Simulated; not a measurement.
## EuHfO3: which magnetic order is lowest

A self-consistent run ends on one state, which hangs on the start. Several orders of EuHfO3 are therefore started and their energies compared.

Program: an electronic-structure code. Level of theory: PBEsol with U = 6 eV on Eu f; plane-wave spin-polarised DFT, collinear, default PAW files, self-consistent single point. Results are calculated unless marked as measured.

Report form: the programs' logs are mostly left out.

## (1) Set-up

The structure is cubic, space group Pm-3m (No. 221). Conventional cell: a = 4.098 Å, b = 4.098 Å, c = 4.098 Å, α = 90.00°, β = 90.00°, γ = 90.00°. Nearest to Eu lie 12 O at 2.90 Å. Hf has 6 O at 2.05 Å nearest. O has 2 Hf at 2.05 Å and 4 Eu at 2.90 Å nearest. Farther neighbours and most contacts between anions are not listed.

## (2) Start 1: ferro +

A self-consistent run from these starting moments shows which magnetic state they lead to.

All moments start parallel, the simplest order.

Input file input.yaml:

```yaml
crystal:
  lattice:
    - [4.0976867235, 0.0, 0.0]
    - [0.0, 4.0976867235, 0.0]
    - [0.0, 0.0, 4.0976867235]
  atoms:
    - { symbol: Eu, position: [0.5, 0.5, 0.5], spin: 7.0 }
    - { symbol: Hf, position: [0.0, 0.0, 0.0] }
    - { symbol: O, position: [0.5, 0.0, 0.0] }
    - { symbol: O, position: [0.0, 0.5, 0.0] }
    - { symbol: O, position: [0.0, 0.0, 0.5] }
magnetization:
  spin_polarized: true
kpoints:
  mp_grid: { grid: [8, 8, 8] }
hamiltonian:
  xc: pbesol
  hubbard:
    sites: [{ species: Eu, l: f, u_eff: 6.0 }]
    projectors: ortho-atomic
scf:
  occupations: { method: fermi_dirac, width: 0.05 }
  lower_state_search: "off"
checkpoint:
  write: ground.run
  compress: false
  write_wavefunctions: false
  write_every: 100000
```

Launch:

```
$ dft run input.yaml --threads 4 --pin off --max-ram 8192MiB --backend cpu --events-out ev --progress --plain --runs-dir out
```

It took 3.6 s on 4 threads of Intel Xeon 6975P-C (Granite Rapids), shared host; peak memory 0.59 GiB; 11 s of CPU time.

Site moment by atom:

| atom | site moment (μB) |
| --- | --- |
| Eu1 | 6.88 |
| Hf2 | 0.00 |
| O3 | -0.02 |
| O4 | -0.02 |
| O5 | -0.02 |

The run ends ferromagnetic, with moments up to 6.88 μB.

## (3) Start 2: antiferro q=(1/2,1/2,1/2) +−

Wavevectors q are in fractions of the reciprocal vectors of the first cell as typed.

Opposed moments come next; the k mesh has the same density, so that energies compare.

The cell is doubled to 10 atoms to hold this order.

input.yaml, the sections that differ from step 2:

```yaml
crystal:
  lattice:
    - [8.195373447, 0.0, 0.0]
    - [4.0976867235, 4.0976867235, 0.0]
    - [4.0976867235, 0.0, 4.0976867235]
  atoms:
    - { symbol: Eu, position: [0.75, 0.5, 0.5], spin: 7.0 }
    - { symbol: Eu, position: [0.25, 0.5, 0.5], spin: -7.0 }
    - { symbol: Hf, position: [0.0, 0.0, 0.0] }
    - { symbol: Hf, position: [0.5, 0.0, 0.0] }
    - { symbol: O, position: [0.25, 0.0, 0.0] }
    - { symbol: O, position: [0.75, 0.0, 0.0] }
    - { symbol: O, position: [0.75, 0.5, 0.0] }
    - { symbol: O, position: [0.25, 0.5, 0.0] }
    - { symbol: O, position: [0.75, 0.0, 0.5] }
    - { symbol: O, position: [0.25, 0.0, 0.5] }
kpoints:
  mp_grid: { grid: [4, 8, 8] }
# magnetization, hamiltonian, scf, checkpoint: as in step 2
```

The job ended after 4 s (4 threads; peak memory 0.93 GiB; 14 s of CPU time).

Site moment by atom:

| atom | site moment (μB) |
| --- | --- |
| Eu1 | 6.88 |
| Eu2 | -6.88 |
| Hf3 | 0.00 |
| Hf4 | 0.00 |
| O5 | 0.00 |
| O6 | 0.00 |
| O7 | 0.00 |
| O8 | 0.00 |
| O9 | 0.00 |
| O10 | 0.00 |

The run ends antiferromagnetic, with moments up to 6.88 μB, 0.246 meV an atom above the first run in free energy.

## (4) Run 3 (antiferro q=(0,0,1/2) +−)

The density is converged from the given moments; the state reached depends on that start.

The cell is doubled to 10 atoms to hold this order.

This run holds the same structure in another cell (a 8.195 → 4.098 Å, b 5.795 → 4.098 Å, c 5.795 → 8.195 Å, α 60.0 → 90.0°, β 45.0 → 90.0°, γ 45.0 → 90.0°).

input.yaml, the sections that differ from step 3:

```yaml
crystal:
  lattice:
    - [4.0976867235, 0.0, 0.0]
    - [0.0, 4.0976867235, 0.0]
    - [0.0, 0.0, 8.195373447]
  atoms:
    - { symbol: Eu, position: [0.5, 0.5, 0.25], spin: 7.0 }
    - { symbol: Eu, position: [0.5, 0.5, 0.75], spin: -7.0 }
    - { symbol: Hf, position: [0.0, 0.0, 0.0] }
    - { symbol: Hf, position: [0.0, 0.0, 0.5] }
    - { symbol: O, position: [0.5, 0.0, 0.0] }
    - { symbol: O, position: [0.5, 0.0, 0.5] }
    - { symbol: O, position: [0.0, 0.5, 0.0] }
    - { symbol: O, position: [0.0, 0.5, 0.5] }
    - { symbol: O, position: [0.0, 0.0, 0.25] }
    - { symbol: O, position: [0.0, 0.0, 0.75] }
kpoints:
  mp_grid: { grid: [8, 8, 4] }
# magnetization, hamiltonian, scf, checkpoint: as in step 3
```

It took 8.7 s on 4 threads; peak memory 1.2 GiB; 33 s of CPU time.

Site moment by atom:

| atom | site moment (μB) |
| --- | --- |
| Eu1 | 6.88 |
| Eu2 | -6.88 |
| Hf3 | 0.00 |
| Hf4 | 0.00 |
| O5 | 0.00 |
| O6 | 0.00 |
| O7 | 0.00 |
| O8 | 0.00 |
| O9 | -0.02 |
| O10 | 0.02 |

The run ends antiferromagnetic, with moments up to 6.88 μB, 0.223 meV an atom above the first run in free energy.

## (5) Start 4: antiferro q=(0,1/2,1/2) +−

This order needs a doubled cell of 10 atoms.

This run holds the same structure in another cell (b 4.098 → 8.195 Å, c 8.195 → 5.795 Å, α 90.0 → 45.0°).

input.yaml, the sections that differ from step 4:

```yaml
crystal:
  lattice:
    - [4.0976867235, 0.0, 0.0]
    - [0.0, 8.195373447, 0.0]
    - [0.0, 4.0976867235, 4.0976867235]
  atoms:
    - { symbol: Eu, position: [0.5, 0.0, 0.5], spin: 7.0 }
    - { symbol: Eu, position: [0.5, 0.5, 0.5], spin: -7.0 }
    - { symbol: Hf, position: [0.0, 0.0, 0.0] }
    - { symbol: Hf, position: [0.0, 0.5, 0.0] }
    - { symbol: O, position: [0.5, 0.0, 0.0] }
    - { symbol: O, position: [0.5, 0.5, 0.0] }
    - { symbol: O, position: [0.0, 0.25, 0.0] }
    - { symbol: O, position: [0.0, 0.75, 0.0] }
    - { symbol: O, position: [0.0, 0.75, 0.5] }
    - { symbol: O, position: [0.0, 0.25, 0.5] }
kpoints:
  mp_grid: { grid: [8, 4, 8] }
# magnetization, hamiltonian, scf, checkpoint: as in step 4
```

Wall time 8.3 s (4 threads); peak memory 1.3 GiB; 31 s of CPU time.

The run ends antiferromagnetic, with moments up to 6.88 μB, 0.298 meV an atom above the first run in free energy.

## (6) Energies of the orders

Lowest of the starts tried; no proof of the ground state. Ranking, by row:

| typed order | final state | order kept | energy over the lowest (meV an atom) | energy (meV a magnetic atom) | largest moment (μB) | net moment (μB a cell) | atoms |
| --- | --- | --- | --- | --- | --- | --- | --- |
| ferro + | ferromagnetic | yes | 0 | 0 | 6.883 | 7 | 5 |
| antiferro q=(0,0,1/2) +- | antiferromagnetic | yes | 0.223 | 1.115 | 6.882 | 0 | 10 |
| antiferro q=(1/2,1/2,1/2) +- | antiferromagnetic | yes | 0.246 | 1.23 | 6.881 | 0 | 10 |
| antiferro q=(0,1/2,1/2) +- | antiferromagnetic | yes | 0.298 | 1.491 | 6.882 | 0 | 10 |

## (7) Do the couplings give these energies?

Couplings from a run on the lowest state (constrained moments), for some of the shells:

| pair | distance (Å) | mean J (meV) | range within the shell (meV) |
| --- | --- | --- | --- |
| Eu–Eu | 4.10 | 0.159 | 0 |
| Eu–Eu | 5.79 | 0.0548 | 0 |
| Eu–Eu | 7.10 | 0.0014 | 0 |
| Eu–Eu | 8.20 | -1.1e-4 | 0 |
| Eu–Eu | 9.16 | 2.4e-4 | 0 |

With E = −Σ J e·e over ordered pairs, summed pair by pair out to 10.04 Å, the orders cost (meV a magnetic atom):

| typed order | self-consistent | from the couplings |
| --- | --- | --- |
| ferro + | 0.0 | 0.0 |
| antiferro q=(0,0,1/2) +- | 1.1 | 1.5 |
| antiferro q=(1/2,1/2,1/2) +- | 1.2 | 1.9 |
| antiferro q=(0,1/2,1/2) +- | 1.5 | 2.2 |

## (8) Summary of results

```
lowest state found                : ferromagnetic (typed ferro +)
largest site moment in that state : 6.88 μB
net moment a cell in that state   : 7 μB
next state                        : antiferromagnetic, 1.11 meV a magnetic atom higher
```

What this shows: Of the runs that finished, the ferromagnetic state from the start «ferro +» lies lowest, with moments up to 6.88 μB, 1.1 meV a magnetic atom below the next, an antiferromagnetic state. The two lowest states lie so close that the mesh, the functional or spin–orbit coupling could swap them. The moments on Eu change by no more than 1 % between the orders, so they keep their size. The couplings rank the orders as the self-consistent runs do; the largest miss is 0.707 meV, on an order at 1.23 meV.

**Limits.** Only the starts of this study were tried, which is no proof of the ground state: further patterns and wavevectors are not in the ranking. The cell is a computed entry of a database, at its computed volume; whether it is the phase that this substance takes at low temperature was not checked, so the results belong to this structure alone. The program's own search for lower states was off in the run that this rests on. The 4f shell is half filled, so it carries no orbital moment to first order.

[Logs and program files are shortened in this print: banners, set-up blocks, solver, clock and traceback lines can be left out without a mark of their own.]

[Logs are printed without paths, hosts, clocks, repeated set-up lines and the standing remarks that a program may print on its own settings, such as how far it seeks lower states.]

[Hosts, paths, dates, database ids (printed as entryN), source tags and the programs' standing remarks are cut or masked in the printed files.]

[Where a cell is said to come from a database of computed structures, the database is the Materials Project.]
